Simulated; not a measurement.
**Sb (R-3m, 2 atoms in the cell): zone-centre modes under pressure**

Wanted: Grüneisen parameters and pressure coefficients of the modes of Sb (R-3m, 2 atoms in the cell).

Calculated with an electronic-structure code; DFT LDA, scalar-relativistic, plane waves, PAW; PAW set soft_1.

The experiments to compare with:

For Sb, A7 (Sb-I) (quoted from earlier work, 4 K), “Effect of pressure on the Raman modes of antimony” (2006, arxiv:cond-mat/0608676) quotes earlier work: lattice constant a (a, hexagonal cell) 4.3007 Å.

For Sb, rhombohedral beta-phase (grey arsenic type) (bulk-thickness antimony), “Two-dimensional antimonene single crystals grown by van der Waals epitaxy” (2016, pmc:5116078) gives, by Raman spectroscopy, 532 nm excitation, Lorentz fit: Raman mode (Eg, in-plane) 110.7 cm⁻¹; Raman mode (A1g, out-of-plane) 149.2 cm⁻¹.

**1. Starting point**

Symmetry: R-3m, No. 166, trigonal system. The conventional cell has a = 4.308 Å, b = 4.308 Å, c = 11.274 Å, α = 90.00°, β = 90.00°, γ = 120.00°. Nearest to Sb lie 3 Sb at 2.91 Å.

**2. Bringing the structure to rest**

The cell and atoms are relaxed, since residual forces and stress would shift the frequencies.

input.yaml reads:

```yaml
crystal:
  lattice:
    - [2.1542, 1.2437279499, 3.758]
    - [-2.1542, 1.2437279499, 3.758]
    - [0.0, -2.4874558998, 3.758]
  atoms:
    - { symbol: Sb, position: [0.23349, 0.23349, 0.23349] }
    - { symbol: Sb, position: [0.76651, 0.76651, 0.76651] }
kpoints:
  mp_grid: { grid: [12, 12, 12] }
hamiltonian:
  xc: lda
  pseudopotentials: { kind: paw, paw: { folder: soft_1 }, xc_functional: pbe }
scf:
  occupations: { method: gaussian, width: 0.1 }
output:
  forces: true
  stress: true
  eigenvalues: true
  write_density: true
  write_potential: true
  elf: true
  volumetric_format: npy
relax:
  adjacent_minimum: "off"
  f_tol: 0.005
  max_steps: 80
  cell: { stress_tol: 0.05 }
```

On the command line:

```bash
$ dft run input.yaml --threads 4 --pin off --max-ram 10240MiB --backend cpu --events-out ev --progress --plain --runs-dir out
```

Numbers of over 12 decimals in the logs are rounded to 6 here.

Output:

```text
Engine: dft, x86_64-unknown-linux-gnu
Pseudopotentials: kind: paw
Pseudopotential: Sb, paw, valence charge 15, recommended cutoff 420 eV (normal), soft_1/Sb.paw
Functional definition: SPW92
  exchange = slater_x
  correlation = pw_c
Crystal: 2 atoms, lattice volume = 60.411 Å³
Basis set: ecut = 420 eV, 1195 PW (Γ)
Bands: 19, of which v1, the nominal top of the filled ones, is band 15 counted from 1 (14 counted from 0)
Symmetry: 12 space group operations
Space group: R-3m (ITA 166), of the structure as read, at distance tolerance 3.9e-5 Å
k-points: 189 of 1728
Non-local potential: Sb, projectors of the file, l = 0: 2, l = 1: 2, l = 2: 2, l = 3: 1
PAW form: soft (Blöchl's): semilocal exchange-correlation on the pseudo side does not see the compensation charge
PAW frozen core: Sb, regenerated for the run's functional, and the local potential with it (the file was generated under x = pbe(κ = 0.804, μ = 0.219515), c = pbe(β = 0.066725))
PAW one-centre angular grid: Sb, 590 points (default); XC on 64 Gauss nodes
Initial density: superposition of atomic densities (chi_scale 0.1, normalization cell)
Initial wavefunctions: pseudopotential atomic-orbital guess
Functional: x = slater, c = lda
SCF iter   1: F=—  HF=-12671.787980 eV  |F-HF|=—  |Δ(HF+E_count)|=         —  Δρ=1.51e-2  dr2=1.13e-1  ethr=3.10e-3  ⟨swp⟩=6.1  Hψ=19486  notcnv=0
preconditioner: auto → none  [insulator: Δε(μ)=0.140 eV  Ē_g=8.702 eV  σ=0.100 eV  W_gap=0.63  n_scr=14 (ndim 8)  ℏωp=15.1 eV  f_vac=0.000  D(μ)=0.11/eV (n_scr^D=0)  ε∞_Penn≈4.0]
SCF iter   2: F=—  HF=-12671.762432 eV  |F-HF|=—  |Δ(HF+E_count)|=   2.55e-2  Δρ=6.87e-3  dr2=2.25e-2  ethr=3.77e-4  ⟨swp⟩=1.3  Hψ=5210  notcnv=0
SCF iter   3: F=—  HF=-12671.758721 eV  |F-HF|=—  |Δ(HF+E_count)|=   3.71e-3  Δρ=5.67e-4  dr2=1.67e-4  ethr=7.51e-5  ⟨swp⟩=2.3  Hψ=5368  notcnv=0
SCF iter   4: F=—  HF=-12671.758720 eV  |F-HF|=—  |Δ(HF+E_count)|=   9.80e-7  Δρ=2.75e-4  dr2=4.78e-5  ethr=5.56e-7  ⟨swp⟩=2.0  Hψ=6429  notcnv=0
SCF iter   5: F=—  HF=-12671.758707 eV  |F-HF|=—  |Δ(HF+E_count)|=   1.31e-5  Δρ=5.91e-5  dr2=1.52e-6  ethr=1.59e-7  ⟨swp⟩=2.4  Hψ=6010  notcnv=0
SCF iter   6: F=-12671.758706 eV  HF=-12671.758706 eV  |F-HF|=1.97e-8  |Δ(HF+E_count)|=   2.42e-7  Δρ=1.12e-5  dr2=5.69e-8  ethr=3.33e-10  ⟨swp⟩=11.1  Hψ=28792  notcnv=0
SCF 1 converged in 6 iterations: F = -12671.758706 eV  dr2 = 5.69e-8
  greatest PAW one-centre occupation: 0.997 electrons in one spin orbital (limit 2), on the Sb atom at site 1 (counted from 0), in its partial waves of l = 2
relax step   1: F+E_penalty+E_count = -12671.75870633 eV  Δ(F+E_penalty+E_count) = +0.000e0 eV  max|allowed force component| = 4.709e-2 eV/Å  Δτ_max = 0.0000 Å  P = -1.169 GPa  Ω = 60.411 Å³  (6 SCF iters, dr2 threshold 1.00e-7 eV, accepted)
Crystal: 2 atoms, lattice volume = 58.084 Å³
Basis set: ecut = 420 eV, 1141 PW (Γ)
Initial density: handed on by an earlier stage of this run
Initial wavefunctions: those handed on with the density
iter 1 solved again at ethr=2.02e-6 eV; its pass at ethr=3.10e-3 eV (dr2=6.06e-4 eV) is discarded
SCF iter   1: F=—  HF=-12671.766344 eV  |F-HF|=—  |Δ(HF+E_count)|=         —  Δρ=1.12e-3  dr2=5.59e-4  ethr=2.02e-6  ⟨swp⟩=2.7  Hψ=25252  notcnv=0
preconditioner: auto → none  [insulator: Δε(μ)=0.135 eV  Ē_g=8.849 eV  σ=0.100 eV  W_gap=0.62  n_scr=14 (ndim 8)  ℏωp=15.4 eV  f_vac=0.000  D(μ)=0.14/eV (n_scr^D=0)  ε∞_Penn≈4.0]
SCF iter   2: F=—  HF=-12671.766282 eV  |F-HF|=—  |Δ(HF+E_count)|=   6.24e-5  Δρ=4.99e-4  dr2=1.08e-4  ethr=1.86e-6  ⟨swp⟩=2.0  Hψ=6392  notcnv=0
SCF iter   3: F=—  HF=-12671.766288 eV  |F-HF|=—  |Δ(HF+E_count)|=   6.17e-6  Δρ=1.35e-4  dr2=1.19e-5  ethr=3.60e-7  ⟨swp⟩=2.0  Hψ=3988  notcnv=0
iter 4 did not close the SCF: its close was put off for the readings that it lacked (scf_convergence_deferred on its scf_iter line)
SCF iter   4: F=-12671.766285 eV  HF=-12671.766285 eV  |F-HF|=7.74e-9  |Δ(HF+E_count)|=   2.46e-6  Δρ=2.30e-5  dr2=1.29e-7  ethr=3.95e-8  ⟨swp⟩=2.0  Hψ=6429  notcnv=0
iter 5 did not close the SCF: its close was put off for the readings that it lacked (scf_convergence_deferred on its scf_iter line)
SCF iter   5: F=-12671.766285 eV  HF=-12671.766285 eV  |F-HF|=3.68e-9  |Δ(HF+E_count)|=   1.02e-8  Δρ=4.66e-6  dr2=6.73e-9  ethr=4.30e-10  ⟨swp⟩=2.9  Hψ=6750  notcnv=0
SCF iter   6: F=-12671.766285 eV  HF=-12671.766285 eV  |F-HF|=3.09e-11  |Δ(HF+E_count)|=   1.77e-9  Δρ=4.31e-7  dr2=7.27e-11  ethr=2.24e-11  ⟨swp⟩=6.4  Hψ=20661  notcnv=0
SCF 2 converged in 6 iterations: F = -12671.766285 eV  dr2 = 7.27e-11
relax step   2: F+E_penalty+E_count = -12671.76628530 eV  Δ(F+E_penalty+E_count) = -7.579e-3 eV  max|allowed force component| = 8.291e-2 eV/Å  Δτ_max = 0.0173 Å  P = +0.677 GPa  Ω = 58.084 Å³  energy of the carried Pulay correction = +3.294e-4 eV  (6 SCF iters, dr2 threshold 2.00e-7 eV, accepted)
Crystal: 2 atoms, lattice volume = 58.458 Å³
Basis set: ecut = 420 eV, 1153 PW (Γ)
iter 1 solved again at ethr=3.67e-7 eV; its pass at ethr=3.10e-3 eV (dr2=1.10e-4 eV) is discarded
SCF iter   1: F=—  HF=-12671.768887 eV  |F-HF|=—  |Δ(HF+E_count)|=         —  Δρ=3.85e-4  dr2=9.25e-5  ethr=3.67e-7  ⟨swp⟩=2.9  Hψ=24485  notcnv=0
preconditioner: auto → none  [insulator: Δε(μ)=0.130 eV  Ē_g=8.808 eV  σ=0.100 eV  W_gap=0.54  n_scr=14 (ndim 8)  ℏωp=15.4 eV  f_vac=0.001  D(μ)=0.12/eV (n_scr^D=0)  ε∞_Penn≈4.0]
SCF iter   2: F=—  HF=-12671.768867 eV  |F-HF|=—  |Δ(HF+E_count)|=   2.00e-5  Δρ=1.71e-4  dr2=1.44e-5  ethr=3.08e-7  ⟨swp⟩=1.8  Hψ=4386  notcnv=0
SCF iter   3: F=—  HF=-12671.768866 eV  |F-HF|=—  |Δ(HF+E_count)|=   1.52e-6  Δρ=2.84e-5  dr2=2.71e-7  ethr=4.81e-8  ⟨swp⟩=2.4  Hψ=4802  notcnv=0
iter 4 did not close the SCF: its close was put off for the readings that it lacked (scf_convergence_deferred on its scf_iter line)
SCF iter   4: F=-12671.768866 eV  HF=-12671.768866 eV  |F-HF|=7.70e-9  |Δ(HF+E_count)|=   2.78e-8  Δρ=9.13e-6  dr2=2.62e-8  ethr=9.03e-10  ⟨swp⟩=2.0  Hψ=6429  notcnv=0
iter 5 did not close the SCF: its close was put off for the readings that it lacked (scf_convergence_deferred on its scf_iter line)
SCF iter   5: F=-12671.768866 eV  HF=-12671.768866 eV  |F-HF|=2.02e-9  |Δ(HF+E_count)|=  9.09e-11  Δρ=1.65e-6  dr2=2.19e-9  ethr=8.72e-11  ⟨swp⟩=2.1  Hψ=5847  notcnv=0
SCF iter   6: F=-12671.768866 eV  HF=-12671.768866 eV  |F-HF|=5.46e-12  |Δ(HF+E_count)|=  8.79e-10  Δρ=2.06e-7  dr2=1.17e-11  ethr=7.31e-12  ⟨swp⟩=5.5  Hψ=20405  notcnv=0
SCF 3 converged in 6 iterations: F = -12671.768866 eV  dr2 = 1.17e-11
relax step   3: F+E_penalty+E_count = -12671.76886558 eV  Δ(F+E_penalty+E_count) = -2.580e-3 eV  max|allowed force component| = 2.801e-2 eV/Å  Δτ_max = 0.0042 Å  P = +0.093 GPa  Ω = 58.458 Å³  energy of the carried Pulay correction = +2.755e-4 eV  (6 SCF iters, dr2 threshold 2.00e-7 eV, accepted)
[...]
relax step   4: F+E_penalty+E_count = -12671.76902439 eV  Δ(F+E_penalty+E_count) = -1.588e-4 eV  max|allowed force component| = 4.573e-2 eV/Å  Δτ_max = 0.0104 Å  P = -0.077 GPa  Ω = 58.350 Å³  energy of the carried Pulay correction = +2.911e-4 eV  (5 SCF iters, dr2 threshold 9.29e-8 eV, accepted)
[...]
relax step   5: F+E_penalty+E_count = -12671.76926490 eV  Δ(F+E_penalty+E_count) = -2.405e-4 eV  max|allowed force component| = 6.460e-3 eV/Å  Δτ_max = 0.0051 Å  P = +0.009 GPa  Ω = 58.355 Å³  energy of the carried Pulay correction = +2.903e-4 eV  (4 SCF iters, dr2 threshold 1.31e-7 eV, accepted)
[...]
relax step   6: F+E_penalty+E_count = -12671.76929372 eV  Δ(F+E_penalty+E_count) = -2.883e-5 eV  max|allowed force component| = 6.247e-4 eV/Å  Δτ_max = 0.0001 Å  P = +0.005 GPa  Ω = 58.369 Å³  energy of the carried Pulay correction = +2.883e-4 eV  (3 SCF iters, dr2 threshold 1.62e-8 eV, accepted)
Initial wavefunctions: pseudopotential atomic-orbital guess (no wavefunctions were taken with the density)
iter 1 solved again at ethr=4.78e-7 eV; its pass at ethr=3.10e-3 eV (dr2=1.43e-4 eV) is discarded
SCF iter   1: F=—  HF=-12671.769027 eV  |F-HF|=—  |Δ(HF+E_count)|=         —  Δρ=3.95e-5  dr2=2.49e-7  ethr=4.78e-7  ⟨swp⟩=3.2  Hψ=28762  notcnv=0
SCF iter   2: F=—  HF=-12671.769027 eV  |F-HF|=—  |Δ(HF+E_count)|=   1.99e-7  Δρ=1.95e-5  dr2=4.90e-8  ethr=8.29e-10  ⟨swp⟩=2.6  Hψ=6563  notcnv=0
SCF iter   3: F=—  HF=-12671.769027 eV  |F-HF|=—  |Δ(HF+E_count)|=   3.47e-9  Δρ=3.34e-6  dr2=3.36e-9  ethr=1.63e-10  ⟨swp⟩=2.0  Hψ=5779  notcnv=0
SCF iter   4: F=—  HF=-12671.769027 eV  |F-HF|=—  |Δ(HF+E_count)|=  7.04e-10  Δρ=8.70e-7  dr2=3.80e-10  ethr=1.12e-11  ⟨swp⟩=2.0  Hψ=6370  notcnv=0
SCF iter   5: F=—  HF=-12671.769027 eV  |F-HF|=—  |Δ(HF+E_count)|=  7.64e-11  Δρ=3.43e-7  dr2=8.30e-11  ethr=1.27e-12  ⟨swp⟩=2.5  Hψ=4290  notcnv=0
SCF iter   6: F=-12671.769027 eV  HF=-12671.769027 eV  |F-HF|=3.64e-12  |Δ(HF+E_count)|=  2.18e-11  Δρ=6.01e-8  dr2=2.63e-12  ethr=1.00e-12  ⟨swp⟩=6.1  Hψ=16756  notcnv=0
SCF 7 converged in 6 iterations: F = -12671.769027 eV  dr2 = 2.63e-12
relax step   7: F+E_penalty+E_count = -12671.76902721 eV  Δ(F+E_penalty+E_count) = +2.665e-4 eV  max|allowed force component| = 7.448e-4 eV/Å  Δτ_max = 0.0000 Å  P = +0.003 GPa  Ω = 58.369 Å³  stress off target by 3.59e-3 GPa  SCF on the basis re-selected at this cell (its energy is not comparable with the rows above)  (6 SCF iters)
basis re-selected at this cell: Δ(F+E_penalty+E_count) = +2.665e-4 eV, ΔP = -0.002 GPa vs the last step (what re-selecting the basis moved, of the pressure what is left beyond the Pulay correction that the steps carried, after the strain that the cell walked since its last selection, with what the two solves' SCF thresholds leave and, on support functions, any second-order correction that the steps lacked; it is no measure of the basis error at this ecutwfc). The dense FFT grid was sized anew with the basis: this SCF ran on 30×30×30 points, the steps before it on 32×32×32, so part of this shift can come from that change (see relax.cell in the input reference). [rest of the remark cut]
SCF converged after 6 iterations
Free energy (F): -12671.769027 eV
Harris-Foulkes:  -12671.769027 eV  (|F-HF|=3.64e-12)
Internal energy: -12671.768403 eV  (E = F + TS)
E sigma→0 (E₀):  -12671.768715 eV
Entropy (-TS):   -0.000624 eV (-0.312 meV/atom)
Fermi energy:    10.415979 eV
--- Per-component energies (eV) ---
  E_band       = -325.092368
  E_kinetic    = 328.813476
  E_local      = -3115.529858  (includes V_loc(G=0)·N_el)
  E_nonlocal   = 787.603619
  E_hartree    = 1287.965620
  E_xc         = -198.072865
  E_vxc        = -183.706097  (∫ρ·V_xc dr)
  E_paw        = -8789.639819  (= ΣΔE_a)
  E_vpaw       = -718.204952  (= ΣTr[D̂ρ^β])
  E_aug_tail   = 0.000249  (compensation charges beyond the density's cutoff)
  E_ewald      = -2974.026447
  E_core_change = 1.117622  (= ΣΔE_core)
  E_smearing   = -0.000624  (= −TS)
  E_closure    = -0.000000  (closes the sum)
  Σ components = -12671.769027   (vs F -12671.769027, Δ=0.00e0)
--- Forces (eV/Å), atoms counted from 1 ---
  atom   1  Sb     0.00000000    -0.00000000     0.00074476
  atom   2  Sb    -0.00000000    -0.00000000    -0.00074476
  max |Σ_I F_I| component: 9.25e-18 eV/Å
--- Stress (GPa, compression-positive) ---
        0.002597      -0.000000      -0.000000
        0.000000       0.002597       0.000000
       -0.000000       0.000000       0.003591
  P = ⅓ Tr σ = 0.0029 GPa (0.029 kbar)
--- Band table (eV; the first three rows and the last of 189) ---
  k-point 0: bands = [... 11 lower, 5.7093, 8.4777, 8.6172, 8.6172, 12.8275, 13.3120, 13.3120, 15.5323]
  k-point 1: bands = [... 11 lower, 5.3215, 8.5006, 8.6089, 8.8075, 12.7320, 13.0843, 13.0845, 15.2170]
  k-point 2: bands = [... 11 lower, 4.4372, 8.5223, 8.5941, 9.1786, 12.3561, 12.5217, 12.5436, 15.0609]
  k-point 188: bands = [... 11 lower, 1.1842, 9.1954, 9.1954, 9.9898, 10.4081, 10.4081, 11.4053, 17.8437]
--- Relaxed structure (6 steps of the walk, 6 accepted, 1 SCFs on fresh bases) ---
  F+E_penalty+E_count = -12671.76902721 eV   max|allowed force component| = 7.448e-4 eV/Å   (the final SCF, on the basis selected at the relaxed cell)
  cell:  # Å, volume = 58.3689 Å³
    - [2.147247, 1.239714, 3.654488]
    - [-2.147247, 1.239714, 3.654488]
    - [0, -2.479427, 3.654488]
  atoms:
    - { symbol: Sb, position: [0.235874, 0.235874, 0.235874] }
    - { symbol: Sb, position: [0.764126, 0.764126, 0.764126] }
```

It took 14 s on 4 threads of Intel Xeon Platinum 8375C at 2.90GHz (Ice Lake), shared host; peak memory 0.55 GiB.

The steps of the relaxation:

| step | energy less that of the first step (eV) | largest force component (eV/Å) | pressure (GPa) | volume (Å³) |
| --- | --- | --- | --- | --- |
| 1 | 0.0000 | 0.0471 | -1.17 | 60.41 |
| 2 | -0.0076 | 0.0829 | 0.68 | 58.08 |
| 3 | -0.0102 | 0.0280 | 0.09 | 58.46 |
| 4 | -0.0103 | 0.0457 | -0.08 | 58.35 |
| 5 | -0.0106 | 0.0065 | 0.01 | 58.35 |
| 6 | -0.0106 | 0.0006 | 0.01 | 58.37 |
| 7* | -0.0103 | 0.0007 | 0.00 | 58.37 |

Relaxation steps marked * repeat the geometry before them on a plane-wave basis chosen anew for their cell, so energy and pressure can jump there.

The run keeps the 12 symmetry operations that it works with, so distortions that break them were not tested.

| conventional cell, symmetrised | before | after | change |
| --- | --- | --- | --- |
| a (Å) | 4.308 | 4.294 | -0.3 % |
| b (Å) | 4.308 | 4.294 | -0.3 % |
| c (Å) | 11.274 | 10.963 | -2.8 % |
| volume (Å³/atom) | 30.21 | 29.18 | -3.4 % |

The atoms that moved most (Å, as changes of fractional coordinates times the final cell):

```csv
atom,dx,dy,dz,length
Sb1,0.000,0.000,0.026,0.026
Sb2,0.000,0.000,-0.026,0.026
```

Final coordinates:

```xyz
2
Lattice="2.1472 1.2397 3.6545 -2.1472 1.2397 3.6545 0.0000 -2.4794 3.6545" Properties=species:S:1:pos:R:3 pbc="T T T"
Sb    0.0000    0.0000    2.5860
Sb    0.0000    0.0000    8.3775
```

This step gave:

```yaml
pressure: 0.002929 GPa
volume_per_atom: 29.18 Å³
gap_on_the_k_mesh: 0 eV
```

Valence density in the ac plane of the conventional cell at fractional y = 0.000, with atoms of Sb within 0.2 Å of it. It is the smooth field of the valence electrons, not physical close to the nuclei.

Values in e/Å³, 24 rows by 14 columns, each cell a mean:
```
 0  0  0  0  0  0  0  0  0  0  0  0  0  0
 0  0  0  0  0  0  0  0  0  0  0  0  0  0
 0  0  0  0  0  0  0  0  0  0  0  0  0  0
 1  1  0  0  0  0  0  0  0  0  0  0  0  1
 7  4  1  0  0  0  0  0  0  0  0  1  2  6
14  8  3  1  0  0  0  0  0  0  0  1  5 11
 7  4  1  0  0  0  0  0  0  0  0  1  2  6
 1  1  0  0  0  0  0  0  0  0  0  0  0  1
 0  0  0  0  0  0  0  0  0  0  0  0  0  0
 0  0  0  0  0  0  0  0  0  0  0  0  0  0
 0  0  0  0  0  0  0  0  0  0  0  0  0  0
 0  0  0  0  0  0  0  0  0  0  0  0  0  0
 0  0  0  0  0  0  0  0  0  0  0  0  0  0
 0  0  0  0  0  0  0  0  0  0  0  0  0  0
 0  0  0  0  0  0  0  0  0  0  0  0  0  0
 0  0  0  0  0  0  0  0  0  0  0  0  0  0
 2  1  1  0  0  0  0  0  0  0  0  0  1  2
10  6  2  1  0  0  0  0  0  0  0  1  3  8
13  8  2  1  0  0  0  0  0  0  0  1  4 11
 4  2  1  0  0  0  0  0  0  0  0  1  1  3
 0  0  0  0  0  0  0  0  0  0  0  0  0  0
 0  0  0  0  0  0  0  0  0  0  0  0  0  0
 0  0  0  0  0  0  0  0  0  0  0  0  0  0
 0  0  0  0  0  0  0  0  0  0  0  0  0  0
```
Columns run along a (4.3 Å), rows up along c (11.0 Å), edges of the conventional cell, whose origin can differ from the input's. Atoms in or near the plane, at fractional coordinates: Sb at (0.00, 0.24), Sb at (0.00, 0.76).

ELF in the ac plane of the conventional cell at fractional y = 0.000, with atoms of Sb within 0.2 Å of it. It is the smooth field of the valence electrons, not physical close to the nuclei.

Ten even steps from '0' (0.03) to '9' (0.62), each cell a mean:
```
00013566542100
22235677664322
55566766776655
55677766678765
12577644577631
01467421367520
13576311257642
67875323336777
87644566544568
22235677764222
00135788874200
00136899975200
00136899975200
00135788764210
44334677753334
88754455444688
56775321246775
01576411257631
01467532467520
23578655678643
56677766777765
44456676765544
11124667653211
00013456542100
```
Columns run along a (4.3 Å), rows up along c (11.0 Å), edges of the conventional cell, whose origin can differ from the input's. Atoms in or near the plane, at fractional coordinates: Sb at (0.00, 0.24), Sb at (0.00, 0.76).

Electrostatic potential energy in the ac plane of the conventional cell at fractional y = 0.000, with atoms of Sb within 0.2 Å of it. With pseudopotentials it is smooth inside the atoms' cores, unlike the true potential.

Ten even steps from '0' (-30 eV) to '9' (14 eV), each cell a mean:
```
99999999999999
99999888899999
88999888899998
34789988998864
00268999998410
00058999997200
00268999998410
45789999999864
89999999999999
99999988899999
99999888899999
99999888899999
99999888899999
99999888899999
99999988899999
88899999999988
12589999998742
00158999997300
00158999997300
01378999998520
67889988899876
99999888899999
99999988899999
99999999999999
```
Columns run along a (4.3 Å; values clipped at the 3rd and 97th percentile), rows up along c (11.0 Å), edges of the conventional cell, whose origin can differ from the input's. Atoms in or near the plane, at fractional coordinates: Sb at (0.00, 0.24), Sb at (0.00, 0.76).

In this step the volume went from 30.21 to 29.18 Å³/atom.

**3. Tight relaxation**

Phonons need small forces and stress, so the relaxation is finished with tight tolerances on 12×12×12 k points.

input.yaml, the sections that differ from step 2:

```yaml
crystal:
  lattice:
    - [2.1472471415, 1.2397137152, 3.6544875581]
    - [-2.1472471415, 1.2397137152, 3.6544875581]
    - [0.0, -2.4794274303, 3.6544875581]
  atoms:
    - { symbol: Sb, position: [0.2358739069, 0.2358739069, 0.2358739069] }
    - { symbol: Sb, position: [0.7641260931, 0.7641260931, 0.7641260931] }
scf:
  occupations: { method: methfessel_paxton, width: 0.2 }
output:
  forces: true
  stress: true
  eigenvalues: true
relax:
  adjacent_minimum: "off"
  f_tol: 0.001
  max_steps: 60
  cell: { stress_tol: 0.01 }
# kpoints, hamiltonian: as in step 2
```

Output:

```text
[...]
Crystal: 2 atoms, lattice volume = 58.369 Å³
Basis set: ecut = 420 eV, 1153 PW (Γ)
Bands: 19, of which v1, the nominal top of the filled ones, is band 15 counted from 1 (14 counted from 0)
Symmetry: 12 space group operations
[...]
k-points: 189 of 1728
[...]
k-point 188: bands = [... 11 lower, 1.1847, 9.1858, 9.1858, 9.9779, 10.4032, 10.4032, 11.4000, 17.8341]
--- Relaxed structure (3 steps of the walk, 3 accepted, 1 SCFs on fresh bases) ---
[...]
cell:  # Å, volume = 58.3919 Å³
    - [2.147724, 1.239989, 3.654304]
    - [-2.147724, 1.239989, 3.654304]
    - [0, -2.479978, 3.654304]
  atoms:
    - { symbol: Sb, position: [0.235812, 0.235812, 0.235812] }
    - { symbol: Sb, position: [0.764188, 0.764188, 0.764188] }
[key lines of the parts left out:]
SCF converged after 7 iterations
Free energy (F): -12671.767921 eV
Fermi energy:    10.434636 eV
P = ⅓ Tr σ = -0.0009 GPa (-0.009 kbar)
```

Wall time 7.5 s (4 threads); peak memory 0.54 GiB; 28 s of CPU time.

Little changed from the start: no atom moved by 0.005 Å and no cell edge by 0.1 %.

This step gave:

```
pressure        : -8.60e-4 GPa
volume per atom : 29.20 Å³
```

The largest force component left is 0.32 meV/Å and the pressure is -0.001 GPa, within the tolerances set. The cell now holds 29.20 Å³/atom.

(Continued in part 2 of 3.)

[Logs are printed without paths, hosts, clocks, repeated set-up lines and the standing remarks that a program may print on its own settings, such as how far it seeks lower states.]

[Hosts, paths, dates, database ids (printed as entryN), source tags and the programs' standing remarks are cut or masked in the printed files.]
